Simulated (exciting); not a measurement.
Consider LiPF6, space group R-3.

```xyz
8
Lattice="2.4013 1.3864 4.1538 -2.4013 1.3864 4.1538 0.0000 -2.7727 4.1538" Properties=species:S:1:pos:R:3 pbc="T T T"
P     0.0000    0.0000    0.0000
F     0.5022   -1.5523    5.0858
F     1.0933    1.2111    5.0858
F    -1.5955    0.3412    5.0858
F    -1.0933   -1.2111    7.3755
F     1.5955   -0.3412    7.3755
F    -0.5022    1.5523    7.3755
Li    0.0000    0.0000    6.2307
```

Absorber: atom 2, with 1 P at 1.62 Å and 1 Li at 1.99 Å (bent, 147°, site symmetry 1). Method: exciting, all-electron LAPW+lo, PBEsol, exchange and screened direct term (singlet BSE), 3×3×3 shifted k points, 29 conduction bands, |G+q| up to 3 bohr⁻¹, full RPA screening with nempty = 57, Lorentzian half width 0.45 eV.

What does the F K spectrum look like, and is there a bound core exciton?

Bound core exciton? Yes on this mesh: the first bright state (over 5 % of the brightest) lies at -4.36 eV from the Kohn–Sham onset and at -4.59 eV from the lowest bare transition of its own mesh; weaker or dark states reach down to -4.42 eV. Maxima (height): -4.4 eV (0.87), 0.8 eV (1.00), 2.2 eV (0.48) and 5.2 eV (0.50).

Energy from the Kohn–Sham onset, core level to the lowest empty state found on the meshes used; Im ε in relative units:

```
E (eV)  Im ε
  -7.5  0.02
  -7.0  0.03
  -6.5  0.04
  -6.0  0.07
  -5.5  0.13
  -5.0  0.30
  -4.5  0.79
  -4.0  0.53
  -3.5  0.21
  -3.0  0.11
  -2.5  0.09
  -2.0  0.09
  -1.5  0.14
  -1.0  0.24
  -0.5  0.28
   0.0  0.37
   0.5  0.74
   1.0  0.90
   1.5  0.47
   2.0  0.46
   2.5  0.46
   3.0  0.41
   3.5  0.36
   4.0  0.38
   4.5  0.43
   5.0  0.47
   5.5  0.46
   6.0  0.30
   6.5  0.22
   7.0  0.19
   7.5  0.16
   8.0  0.13
   8.5  0.10
   9.0  0.09
   9.5  0.07
  10.0  0.07
  10.5  0.07
  11.0  0.07
  11.5  0.07
  12.0  0.08
  12.5  0.09
  13.0  0.09
  13.5  0.08
  14.0  0.08
  14.5  0.07
  15.0  0.06
  15.5  0.06
  16.0  0.06
  16.5  0.06
  17.0  0.07
  17.5  0.07
  18.0  0.07
  18.5  0.07
```

A mesh of 27 points doesn't converge binding energies, and fine structure above the first lines is partly noise of the mesh. Exchange and the short-range direct term aren't converged in the kernel cutoff. The zero comes from the unshifted 3×3×3 ground-state mesh; it is exact only where the band minimum lies on that mesh. The Kohn–Sham onset, 658 eV, is no photon energy: the scale needs a rigid shift. Bands and screening come from semilocal DFT, whose small gap overscreens. Vibrations and energy-dependent lifetimes are left out. The structure is a Materials Project entry, computed there, and may be a hypothetical form.

Measured cost of this study's runs, whether or not they are used above (exciting, PBEsol, LAPW, LiPF6, 8 atoms, k-mesh 3×3×3), all on 4 MPI ranks of Intel Xeon at 2.70GHz, shared host:

| run | empty bands | runs | wall time |
| --- | --- | --- | --- |
| SCF | – | 2 | 3.1 to 3.3 min each |
| core-level BSE | 29 | 1 | 24 min |

Each time is that of one step. Some steps read the files of earlier runs, which need not all be listed here.

[Banner, clock and machine lines of the logs are left out without a mark of their own.]

[Logs are printed without paths, hosts, clocks, repeated set-up lines and the standing remarks that a program may print on its own settings, such as how far it seeks lower states.]

[Hosts, paths, dates, database ids (printed as entryN), source tags and the programs' standing remarks are cut or masked in the printed files.]
